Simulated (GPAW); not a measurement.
# Ti K-edge XANES of NaTiS2 (P-3m1)

What does one-electron theory with a core hole give for the Ti K edge of NaTiS2 (P-3m1)?

Main program and level: GPAW 26.7.0; X-ray absorption from dipole matrix elements to empty bands, plane-wave PAW LDA.

This is a report of a sequence of runs, with most program output left out.

**1. Starting point**

It takes space group P-3m1 (No. 164, trigonal). The conventional cell has a = 3.557 Å, b = 3.557 Å, c = 6.721 Å, α = 90.00°, β = 90.00°, γ = 120.00°. Ti has 6 S at 2.50 Å nearest. S has 3 Ti at 2.50 Å and 3 Na at 2.83 Å nearest. Na has 6 S at 2.83 Å nearest. Farther neighbours and most contacts between anions are not listed.

As a file:

```
Ti S Na
1.0
     3.55738    0.00000    0.00000
    -1.77869    3.08078    0.00000
     0.00000    0.00000    6.72082
Ti S Na
1 2 1
Direct
  0.00000 0.00000 0.00000
  0.33333 0.66667 0.21106
  0.66667 0.33333 0.78894
  0.00000 0.00000 0.50000
```

**2. The field without a hole**

The ground state comes first: it tells whether the system has a gap, which decides how the excited electron is treated.

scf.py

```python
import numpy as np
from ase import Atoms
from ase.parallel import parprint, paropen
from gpaw import GPAW, PW, FermiDirac, Mixer, MixerDif, setup_paths
from gpaw.test import gen
setup_paths.insert(0, '.')
gen('Ti', name='nch1s', xcname='LDA', corehole=(1, 0, 0), write_xml=True)
from gpaw.mpi import world
world.barrier()

atoms = Atoms('TiS2Na',
    cell=[[3.55738217, 0, 0],
     [-1.77869109, 3.08078333, 0],
     [0, 0, 6.72081712]],
    scaled_positions=[[0, 0, 0],
     [0.33333333, 0.66666667, 0.21105754],
     [0.66666667, 0.33333333, 0.78894246],
     [0, 0, 0.5]],
    pbc=True)
atoms.calc = calc = GPAW(legacy_gpaw=True, mode=PW(500), xc='LDA', setups={0: 'nch1s'},
    kpts={'size': (8, 8, 4), 'gamma': True}, occupations=FermiDirac(0.05),
    charge=0, mixer=Mixer(0.1, 5, 50), maxiter=150,
    convergence={'density': 0.0001}, txt='scf.txt')
energy = atoms.get_potential_energy() + calc.get_reference_energy()
ef = calc.get_fermi_level()
out = dict(energy=energy, fermi=ef, forces=atoms.get_forces().tolist())
parprint(f'all-electron energy {energy:.4f} eV, Fermi level {ef:.4f} eV')
ev = np.array([[calc.get_eigenvalues(k, s) for k in range(len(calc.get_ibz_k_points()))] for s in range(calc.get_number_of_spins())])
out['homo'], out['lumo'], out['counts'] = ev[ev < ef].max(), ev[ev > ef].min(), sorted(set((ev < ef).sum((0, 2)).tolist()))
out['filled'] = (ev[:, 0] < ef).sum(1).tolist()
import json
with paropen('out.json', 'w') as f:
    json.dump(out, f)
```

Launch:

```console
OMP_NUM_THREADS=1 mpirun -n 4 gpaw python scf.py
```

It took 22 s on 4 MPI ranks of Arm Neoverse V2, shared host; peak memory 0.22 GiB; 87 s of CPU time.

The mesh shows no gap, so the system is treated as a metal and the core electron is put at the Fermi level (neutral cell).

**3. Spectrum without a core hole, Ti atom 1**

Without a hole the spectrum is the empty density of states of the right symmetry on the absorber, weighted by matrix elements. It needs only the small cell and serves as the baseline. The data set with a hole of occupation 0 only carries the core orbital.

The absorber has 6 S at 2.50 Å (octahedral, site symmetry -3m).

xas.py

```python
import numpy as np
from ase import Atoms
from ase.parallel import parprint, paropen
from gpaw import GPAW, PW, FermiDirac, Mixer, MixerDif, setup_paths
from gpaw.test import gen
setup_paths.insert(0, '.')
gen('Ti', name='nch1s', xcname='LDA', corehole=(1, 0, 0), write_xml=True)
from gpaw.mpi import world
world.barrier()

atoms = Atoms('TiS2Na',
    cell=[[3.55738217, 0, 0],
     [-1.77869109, 3.08078333, 0],
     [0, 0, 6.72081712]],
    scaled_positions=[[0, 0, 0],
     [0.33333333, 0.66666667, 0.21105754],
     [0.66666667, 0.33333333, 0.78894246],
     [0, 0, 0.5]],
    pbc=True)
atoms.calc = calc = GPAW(legacy_gpaw=True, mode=PW(500), xc='LDA', setups={0: 'nch1s'},
    kpts={'size': (11, 11, 5), 'gamma': True}, occupations=FermiDirac(0.1),
    charge=0, mixer=Mixer(0.1, 5, 50), maxiter=150,
    convergence={'density': 0.0001}, txt='scf.txt')
energy = atoms.get_potential_energy() + calc.get_reference_energy()
ef = calc.get_fermi_level()
out = dict(energy=energy, fermi=ef, forces=atoms.get_forces().tolist())
parprint(f'all-electron energy {energy:.4f} eV, Fermi level {ef:.4f} eV')
ev = np.array([[calc.get_eigenvalues(k, s) for k in range(len(calc.get_ibz_k_points()))] for s in range(calc.get_number_of_spins())])
out['homo'], out['lumo'], out['counts'] = ev[ev < ef].max(), ev[ev > ef].min(), sorted(set((ev < ef).sum((0, 2)).tolist()))
out['filled'] = (ev[:, 0] < ef).sum(1).tolist()

from ase.units import Ha
from gpaw.xas import dipole_matrix_elements
nb = int(calc.get_number_of_electrons() / 2) + 52
top, nb = nb, nb + 8 + nb // 12
nscf = calc.fixed_density(kpts={'size': (8, 8, 4), 'gamma': True}, nbands=nb,
    convergence={'bands': top, 'eigenstates': 1e-5}, maxiter=60, txt='nscf.txt')
cell = atoms.cell.array
ops = [cell.T @ U.T @ np.linalg.inv(cell.T) for U in nscf.wfs.kd.symmetry.op_scc]
E = np.arange(-25, 34, 0.1)
fwhm = np.interp(E, [4, 25], [0.94, 3.5])
Y, X, zero, highest = 0, 0, 1e9, 1e9
for spin in range(nscf.get_number_of_spins()):
    wfs = nscf.wfs
    A = dipole_matrix_elements(wfs.setups[0])
    eps = np.zeros((wfs.kd.nibzkpts, nb))
    d = np.zeros((3, A.shape[1], wfs.kd.nibzkpts, nb), complex)
    for kpt in wfs.kpt_u:
        if kpt.s == spin and 0 in kpt.P_ani:
            eps[kpt.k] = kpt.eps_n * Ha
            d[:, :, kpt.k] = (kpt.weight * wfs.nspins / 2) ** 0.5 * np.inner(A, kpt.P_ani[0])
    world.sum(eps)
    world.sum(d)
    T = np.einsum('amkn,bmkn->abkn', d, d.conj()).real
    T = sum(np.einsum('ai,ijkn,bj->abkn', R, T, R) for R in ops) / len(ops)
    empty = eps > ef
    zero, highest = min(zero, eps[empty].min()), min(highest, eps[:, top - 1].min())
    lines = [(eps, T, empty)] if spin == 0 else lines + [(eps, T, empty)]
for eps, T, empty in lines:
    f = np.einsum('aakn->akn', T).reshape(3, -1)
    x = eps.ravel() - zero
    w = np.interp(x, E, fwhm) / 2.35482
    g = np.exp(-0.5 * ((E[:, None] - x) / w) ** 2) / (w * (2 * np.pi) ** 0.5)
    Y = Y + (f * empty.ravel()) @ g.T
    X = X + (f * ~empty.ravel()) @ g.T
out.update(E=E.round(2).tolist(), xas=Y.tolist(), xes=X.tolist(), zero=zero, valid=highest - zero, nk=len(eps), nb=nb)
for i in range(0, len(E), 10):
    parprint(f'{E[i]:7.2f}', *(f'{v:10.3e}' for v in Y[:, i]))
import json
with paropen('out.json', 'w') as f:
    json.dump(out, f)
```

Launch:

```console
OMP_NUM_THREADS=1 mpirun -n 4 gpaw python xas.py
```

Wall time 98 s (4 MPI ranks); peak memory 0.48 GiB.

The Ti K spectrum, Ti atom 1, no core hole (energy from the lowest empty level; intensity scaled to a mean of 1 over the first 20 eV; polarised curves are means over the symmetry-equivalent atoms):

| E (eV) | isotropic | ε ⊥ c | ε ∥ c |
| --- | --- | --- | --- |
| -2.0 | 0.00 | 0.00 | 0.00 |
| -1.0 | 0.00 | 0.00 | 0.00 |
| 0.0 | 0.05 | 0.07 | 0.01 |
| 1.0 | 0.10 | 0.14 | 0.02 |
| 2.0 | 0.12 | 0.12 | 0.12 |
| 3.0 | 0.07 | 0.09 | 0.03 |
| 4.0 | 0.49 | 0.63 | 0.19 |
| 5.0 | 0.87 | 0.76 | 1.11 |
| 6.0 | 0.98 | 0.70 | 1.55 |
| 7.0 | 1.19 | 1.33 | 0.93 |
| 8.0 | 1.94 | 2.27 | 1.28 |
| 9.0 | 1.73 | 1.85 | 1.50 |
| 10.0 | 1.32 | 1.24 | 1.49 |
| 11.0 | 1.14 | 1.04 | 1.35 |
| 12.0 | 1.12 | 1.04 | 1.29 |
| 13.0 | 1.09 | 1.05 | 1.16 |
| 14.0 | 1.09 | 1.07 | 1.12 |
| 15.0 | 1.18 | 1.22 | 1.09 |
| 16.0 | 1.24 | 1.33 | 1.06 |
| 17.0 | 1.26 | 1.24 | 1.31 |
| 18.0 | 1.22 | 1.09 | 1.50 |
| 19.0 | 1.16 | 1.07 | 1.35 |
| 20.0 | 1.20 | 1.24 | 1.13 |
| 21.0 | 1.33 | 1.41 | 1.16 |
| 22.0 | 1.41 | 1.44 | 1.35 |
| 23.0 | 1.38 | 1.33 | 1.49 |
| 24.0 | 1.28 | 1.19 | 1.47 |
| 25.0 | 1.21 | 1.15 | 1.34 |
| 26.0 | 1.21 | 1.21 | 1.21 |
| 27.0 | 1.25 | 1.31 | 1.13 |
| 28.0 | 1.27 | 1.36 | 1.08 |
| 29.0 | 1.22 | 1.33 | 1.02 |
| 30.0 | 1.11 | 1.20 | 0.93 |
| 31.0 | 0.97 | 1.02 | 0.85 |
| 32.0 | 0.87 | 0.89 | 0.82 |

Main maxima below 30 eV (height): 2.1 eV (0.12), 8.3 eV (2.01), 16.9 eV (1.26), 22.2 eV (1.42) and 27.9 eV (1.27). A K edge sees empty p states. The first eV above the zero hold little dipole weight, as the lowest empty bands are of d character; the main edge, of 4p character, rises through 0.6 near 4 eV above the zero.

The same matrix elements for filled bands give the Ti K emission of Ti atom 1 (ground-state approximation; energy from the lowest empty level, largest value 1):

| E (eV) | emission |
| --- | --- |
| -24.00 | 0.00 |
| -23.25 | 0.00 |
| -22.50 | 0.00 |
| -21.75 | 0.00 |
| -21.00 | 0.00 |
| -20.25 | 0.00 |
| -19.50 | 0.00 |
| -18.75 | 0.00 |
| -18.00 | 0.00 |
| -17.25 | 0.00 |
| -16.50 | 0.00 |
| -15.75 | 0.00 |
| -15.00 | 0.00 |
| -14.25 | 0.03 |
| -13.50 | 0.33 |
| -12.75 | 0.72 |
| -12.00 | 0.10 |
| -11.25 | 0.00 |
| -10.50 | 0.00 |
| -9.75 | 0.00 |
| -9.00 | 0.00 |
| -8.25 | 0.00 |
| -7.50 | 0.00 |
| -6.75 | 0.00 |
| -6.00 | 0.07 |
| -5.25 | 0.73 |
| -4.50 | 0.86 |
| -3.75 | 0.77 |
| -3.00 | 1.00 |
| -2.25 | 0.62 |
| -1.50 | 0.12 |
| -0.75 | 0.02 |
| 0.00 | 0.03 |
| 0.75 | 0.00 |
| 1.50 | 0.00 |
| 2.25 | 0.00 |
| 3.00 | 0.00 |

Emission maxima: -12.8 eV (0.75), -4.8 eV (1.00) and -3.0 eV (1.00).

**4. Reference energy of the supercell**

The photon energy needs a difference of total energies, so the cell and mesh of the coming hole run are first run without a hole.

scf.py, as its differences from that of step 2:

```diff
@@ -10,13 +10,25 @@
 
-atoms = Atoms('TiS2Na',
-    cell=[[3.55738217, 0, 0],
-     [-1.77869109, 3.08078333, 0],
-     [0, 0, 6.72081712]],
+atoms = Atoms('Ti4S8Na4',
+    cell=[[0, 0, 6.72081712],
+     [7.11476435, 0, 0],
+     [-3.55738217, 6.16156667, 0]],
     scaled_positions=[[0, 0, 0],
-     [0.33333333, 0.66666667, 0.21105754],
-     [0.66666667, 0.33333333, 0.78894246],
-     [0, 0, 0.5]],
+     [0, 0, 0.5],
+     [0, 0.5, 0],
+     [0, 0.5, 0.5],
+     [0.21105754, 0.16666667, 0.33333333],
+     [0.21105754, 0.16666667, 0.83333333],
+     [0.21105754, 0.66666667, 0.33333333],
+     [0.21105754, 0.66666667, 0.83333333],
+     [0.78894246, 0.33333333, 0.16666667],
+     [0.78894246, 0.33333333, 0.66666667],
+     [0.78894246, 0.83333333, 0.16666667],
+     [0.78894246, 0.83333333, 0.66666667],
+     [0.5, 0, 0],
+     [0.5, 0, 0.5],
+     [0.5, 0.5, 0],
+     [0.5, 0.5, 0.5]],
     pbc=True)
 atoms.calc = calc = GPAW(legacy_gpaw=True, mode=PW(500), xc='LDA', setups={0: 'nch1s'},
-    kpts={'size': (8, 8, 4), 'gamma': True}, occupations=FermiDirac(0.05),
+    kpts={'size': (4, 4, 4), 'gamma': True}, occupations=FermiDirac(0.1),
     charge=0, mixer=Mixer(0.1, 5, 50), maxiter=150,
```

Launch:

```console
OMP_NUM_THREADS=1 mpirun -n 4 gpaw python scf.py
```

Run time: 2.8 min. Hardware: 4 MPI ranks; peak memory 0.48 GiB.

Reference energy: -196983.045 eV with the cores included.

**5. Spectrum with XCH, Ti atom 1**

The holes are 6.7 Å apart. In GPAW the data set carries the hole's charge, so charge=0 means a charged cell and charge=-1 a neutral one. The excited electron is kept in the cell, where it fills the lowest empty states and screens the hole. After the field has converged, empty bands are computed with the density fixed and the dipole matrix elements are summed.

xas.py, as its differences from that of step 3:

```diff
@@ -6,3 +6,3 @@
 setup_paths.insert(0, '.')
-gen('Ti', name='nch1s', xcname='LDA', corehole=(1, 0, 0), write_xml=True)
+gen('Ti', name='fch1s', xcname='LDA', corehole=(1, 0, 1), write_xml=True)
 from gpaw.mpi import world
@@ -10,14 +10,26 @@
 
-atoms = Atoms('TiS2Na',
-    cell=[[3.55738217, 0, 0],
-     [-1.77869109, 3.08078333, 0],
-     [0, 0, 6.72081712]],
+atoms = Atoms('Ti4S8Na4',
+    cell=[[0, 0, 6.72081712],
+     [7.11476435, 0, 0],
+     [-3.55738217, 6.16156667, 0]],
     scaled_positions=[[0, 0, 0],
-     [0.33333333, 0.66666667, 0.21105754],
-     [0.66666667, 0.33333333, 0.78894246],
-     [0, 0, 0.5]],
+     [0, 0, 0.5],
+     [0, 0.5, 0],
+     [0, 0.5, 0.5],
+     [0.21105754, 0.16666667, 0.33333333],
+     [0.21105754, 0.16666667, 0.83333333],
+     [0.21105754, 0.66666667, 0.33333333],
+     [0.21105754, 0.66666667, 0.83333333],
+     [0.78894246, 0.33333333, 0.16666667],
+     [0.78894246, 0.33333333, 0.66666667],
+     [0.78894246, 0.83333333, 0.16666667],
+     [0.78894246, 0.83333333, 0.66666667],
+     [0.5, 0, 0],
+     [0.5, 0, 0.5],
+     [0.5, 0.5, 0],
+     [0.5, 0.5, 0.5]],
     pbc=True)
-atoms.calc = calc = GPAW(legacy_gpaw=True, mode=PW(500), xc='LDA', setups={0: 'nch1s'},
-    kpts={'size': (11, 11, 5), 'gamma': True}, occupations=FermiDirac(0.1),
-    charge=0, mixer=Mixer(0.1, 5, 50), maxiter=150,
+atoms.calc = calc = GPAW(legacy_gpaw=True, mode=PW(500), xc='LDA', setups={0: 'fch1s'},
+    kpts={'size': (4, 4, 4), 'gamma': True}, occupations=FermiDirac(0.1),
+    charge=-1, mixer=Mixer(0.1, 5, 50), maxiter=150,
     convergence={'density': 0.0001}, txt='scf.txt')
@@ -33,5 +45,5 @@
 from gpaw.xas import dipole_matrix_elements
-nb = int(calc.get_number_of_electrons() / 2) + 52
+nb = int(calc.get_number_of_electrons() / 2) + 198
 top, nb = nb, nb + 8 + nb // 12
-nscf = calc.fixed_density(kpts={'size': (8, 8, 4), 'gamma': True}, nbands=nb,
+nscf = calc.fixed_density(kpts={'size': (4, 4, 4), 'gamma': True}, nbands=nb,
     convergence={'bands': top, 'eigenstates': 1e-5}, maxiter=60, txt='nscf.txt')
@@ -39,3 +51,3 @@
 ops = [cell.T @ U.T @ np.linalg.inv(cell.T) for U in nscf.wfs.kd.symmetry.op_scc]
-E = np.arange(-25, 34, 0.1)
+E = np.arange(-6, 34, 0.1)
 fwhm = np.interp(E, [4, 25], [0.94, 3.5])
```

Launch:

```console
OMP_NUM_THREADS=1 mpirun -n 4 gpaw python xas.py
```

It took 12 min on 4 MPI ranks; peak memory 1 GiB.

The Ti K spectrum, Ti atom 1, excited-electron core hole (neutral cell) (energy from the lowest empty level; intensity scaled to a mean of 1 over the first 20 eV; polarised curves are means over the symmetry-equivalent atoms):

| E (eV) | isotropic | ε ⊥ c | ε ∥ c |
| --- | --- | --- | --- |
| -2.0 | 0.00 | 0.00 | 0.00 |
| -1.0 | 0.00 | 0.00 | 0.00 |
| 0.0 | 0.03 | 0.04 | 0.01 |
| 1.0 | 0.13 | 0.17 | 0.04 |
| 2.0 | 0.08 | 0.09 | 0.07 |
| 3.0 | 0.05 | 0.07 | 0.01 |
| 4.0 | 0.46 | 0.61 | 0.17 |
| 5.0 | 0.86 | 0.76 | 1.07 |
| 6.0 | 0.96 | 0.69 | 1.50 |
| 7.0 | 1.23 | 1.35 | 0.98 |
| 8.0 | 1.97 | 2.31 | 1.30 |
| 9.0 | 1.74 | 1.84 | 1.54 |
| 10.0 | 1.30 | 1.21 | 1.48 |
| 11.0 | 1.12 | 1.02 | 1.33 |
| 12.0 | 1.12 | 1.03 | 1.29 |
| 13.0 | 1.09 | 1.05 | 1.17 |
| 14.0 | 1.09 | 1.08 | 1.11 |
| 15.0 | 1.18 | 1.23 | 1.09 |
| 16.0 | 1.25 | 1.34 | 1.07 |
| 17.0 | 1.27 | 1.24 | 1.32 |
| 18.0 | 1.24 | 1.09 | 1.52 |
| 19.0 | 1.18 | 1.10 | 1.35 |
| 20.0 | 1.22 | 1.27 | 1.13 |
| 21.0 | 1.34 | 1.43 | 1.17 |
| 22.0 | 1.41 | 1.44 | 1.36 |
| 23.0 | 1.37 | 1.31 | 1.48 |
| 24.0 | 1.26 | 1.17 | 1.43 |
| 25.0 | 1.18 | 1.12 | 1.28 |
| 26.0 | 1.17 | 1.18 | 1.14 |
| 27.0 | 1.20 | 1.26 | 1.06 |
| 28.0 | 1.20 | 1.30 | 1.02 |
| 29.0 | 1.14 | 1.24 | 0.95 |
| 30.0 | 1.02 | 1.10 | 0.88 |
| 31.0 | 0.89 | 0.93 | 0.81 |
| 32.0 | 0.80 | 0.81 | 0.78 |

Main maxima below 30 eV (height): 0.9 eV (0.13), 8.3 eV (2.03), 16.9 eV (1.27), 22.1 eV (1.41) and 27.6 eV (1.21). 

The total-energy difference is 4970.54 eV. One term is added: -22.68 eV, since the hole is spin-paired here and a spin-polarised one costs that much less in the free atom (computed apart). The photon energy is then 4947.86 eV. The tabulated edge of the element is 4966 eV. The functional leaves an error in such absolute values: in the free atom LDA prices this hole 13.2 eV below PBE (computed apart), and PBE is itself good to a few eV.

**6. Reference energy of the supercell**

The cell and mesh change for the next run, so it gets a reference energy of its own.

scf.py

```python
import numpy as np
from ase import Atoms
from ase.parallel import parprint, paropen
from gpaw import GPAW, PW, FermiDirac, Mixer, MixerDif, setup_paths
from gpaw.test import gen
setup_paths.insert(0, '.')
gen('Ti', name='nch1s', xcname='LDA', corehole=(1, 0, 0), write_xml=True)
from gpaw.mpi import world
world.barrier()

atoms = Atoms('Ti2S4Na2',
    cell=[[3.55738217, 0, 0],
     [-1.77869109, 3.08078333, 0],
     [0, 0, 13.44163425]],
    scaled_positions=[[0, 0, 0],
     [0, 0, 0.5],
     [0.33333333, 0.66666667, 0.10552877],
     [0.33333333, 0.66666667, 0.60552877],
     [0.66666667, 0.33333333, 0.39447123],
     [0.66666667, 0.33333333, 0.89447123],
     [0, 0, 0.25],
     [0, 0, 0.75]],
    pbc=True)
atoms.calc = calc = GPAW(legacy_gpaw=True, mode=PW(500), xc='LDA', setups={0: 'nch1s'},
    kpts={'size': (8, 8, 2), 'gamma': True}, occupations=FermiDirac(0.1),
    charge=0, mixer=Mixer(0.1, 5, 50), maxiter=150,
    convergence={'density': 0.0001}, txt='scf.txt')
energy = atoms.get_potential_energy() + calc.get_reference_energy()
ef = calc.get_fermi_level()
out = dict(energy=energy, fermi=ef, forces=atoms.get_forces().tolist())
parprint(f'all-electron energy {energy:.4f} eV, Fermi level {ef:.4f} eV')
ev = np.array([[calc.get_eigenvalues(k, s) for k in range(len(calc.get_ibz_k_points()))] for s in range(calc.get_number_of_spins())])
out['homo'], out['lumo'], out['counts'] = ev[ev < ef].max(), ev[ev > ef].min(), sorted(set((ev < ef).sum((0, 2)).tolist()))
out['filled'] = (ev[:, 0] < ef).sum(1).tolist()
import json
with paropen('out.json', 'w') as f:
    json.dump(out, f)
```

Launch:

```console
OMP_NUM_THREADS=1 mpirun -n 4 gpaw python scf.py
```

It took 49 s on 4 MPI ranks; peak memory 0.3 GiB; 3.3 min of CPU time.

**7. Spectrum with XCH, Ti atom 1**

A smaller cell brings the holes closer; here they are 3.6 Å apart.

Changed against the first core-hole run: supercell atoms from 16 to 8; the field's mesh follows (4×4×4 to 8×8×2).

xas.py, as its differences from that of step 5:

```diff
@@ -10,25 +10,17 @@
 
-atoms = Atoms('Ti4S8Na4',
-    cell=[[0, 0, 6.72081712],
-     [7.11476435, 0, 0],
-     [-3.55738217, 6.16156667, 0]],
+atoms = Atoms('Ti2S4Na2',
+    cell=[[3.55738217, 0, 0],
+     [-1.77869109, 3.08078333, 0],
+     [0, 0, 13.44163425]],
     scaled_positions=[[0, 0, 0],
      [0, 0, 0.5],
-     [0, 0.5, 0],
-     [0, 0.5, 0.5],
-     [0.21105754, 0.16666667, 0.33333333],
-     [0.21105754, 0.16666667, 0.83333333],
-     [0.21105754, 0.66666667, 0.33333333],
-     [0.21105754, 0.66666667, 0.83333333],
-     [0.78894246, 0.33333333, 0.16666667],
-     [0.78894246, 0.33333333, 0.66666667],
-     [0.78894246, 0.83333333, 0.16666667],
-     [0.78894246, 0.83333333, 0.66666667],
-     [0.5, 0, 0],
-     [0.5, 0, 0.5],
-     [0.5, 0.5, 0],
-     [0.5, 0.5, 0.5]],
+     [0.33333333, 0.66666667, 0.10552877],
+     [0.33333333, 0.66666667, 0.60552877],
+     [0.66666667, 0.33333333, 0.39447123],
+     [0.66666667, 0.33333333, 0.89447123],
+     [0, 0, 0.25],
+     [0, 0, 0.75]],
     pbc=True)
 atoms.calc = calc = GPAW(legacy_gpaw=True, mode=PW(500), xc='LDA', setups={0: 'fch1s'},
-    kpts={'size': (4, 4, 4), 'gamma': True}, occupations=FermiDirac(0.1),
+    kpts={'size': (8, 8, 2), 'gamma': True}, occupations=FermiDirac(0.1),
     charge=-1, mixer=Mixer(0.1, 5, 50), maxiter=150,
@@ -45,5 +37,5 @@
 from gpaw.xas import dipole_matrix_elements
-nb = int(calc.get_number_of_electrons() / 2) + 198
+nb = int(calc.get_number_of_electrons() / 2) + 101
 top, nb = nb, nb + 8 + nb // 12
-nscf = calc.fixed_density(kpts={'size': (4, 4, 4), 'gamma': True}, nbands=nb,
+nscf = calc.fixed_density(kpts={'size': (8, 8, 2), 'gamma': True}, nbands=nb,
     convergence={'bands': top, 'eigenstates': 1e-5}, maxiter=60, txt='nscf.txt')
```

Launch:

```console
OMP_NUM_THREADS=1 mpirun -n 4 gpaw python xas.py
```

It took 3.8 min on 4 MPI ranks; peak memory 0.59 GiB; 15 min of CPU time.

These settings depart from the first run's and aren't meant as converged.

The scaled spectrum changes by 3 % r.m.s. The highest intensity below 24 eV goes from 8.3 eV (2.03) to 8.4 eV (2.09).

| E (eV) | first run | this run |
| --- | --- | --- |
| -2.0 | 0.00 | 0.00 |
| -0.5 | 0.00 | 0.03 |
| 1.0 | 0.13 | 0.08 |
| 2.5 | 0.05 | 0.04 |
| 4.0 | 0.46 | 0.40 |
| 5.5 | 0.93 | 0.88 |
| 7.0 | 1.23 | 1.19 |
| 8.5 | 2.00 | 2.09 |
| 10.0 | 1.30 | 1.35 |
| 11.5 | 1.11 | 1.09 |
| 13.0 | 1.09 | 1.11 |
| 14.5 | 1.13 | 1.13 |
| 16.0 | 1.25 | 1.26 |
| 17.5 | 1.26 | 1.28 |
| 19.0 | 1.18 | 1.19 |
| 20.5 | 1.28 | 1.27 |
| 22.0 | 1.41 | 1.38 |
| 23.5 | 1.32 | 1.30 |
| 25.0 | 1.18 | 1.17 |
| 26.5 | 1.18 | 1.19 |
| 28.0 | 1.20 | 1.22 |
| 29.5 | 1.09 | 1.11 |
| 31.0 | 0.89 | 0.91 |

(Part 1 of 2 ends here.)

[Logs are printed without paths, hosts, clocks, repeated set-up lines and the standing remarks that a program may print on its own settings, such as how far it seeks lower states.]

[Hosts, paths, dates, database ids (printed as entryN), source tags and the programs' standing remarks are cut or masked in the printed files.]

[Lists of maxima count a maximum above −3 eV only where it reaches 4 % of the highest in the window and stands out from its surroundings by 2 % of it (1.5 % where it reaches 55 %); shoulders and weaker maxima are passed over, and of the rest the first, up to two pre-edge ones and the few strongest are named.]
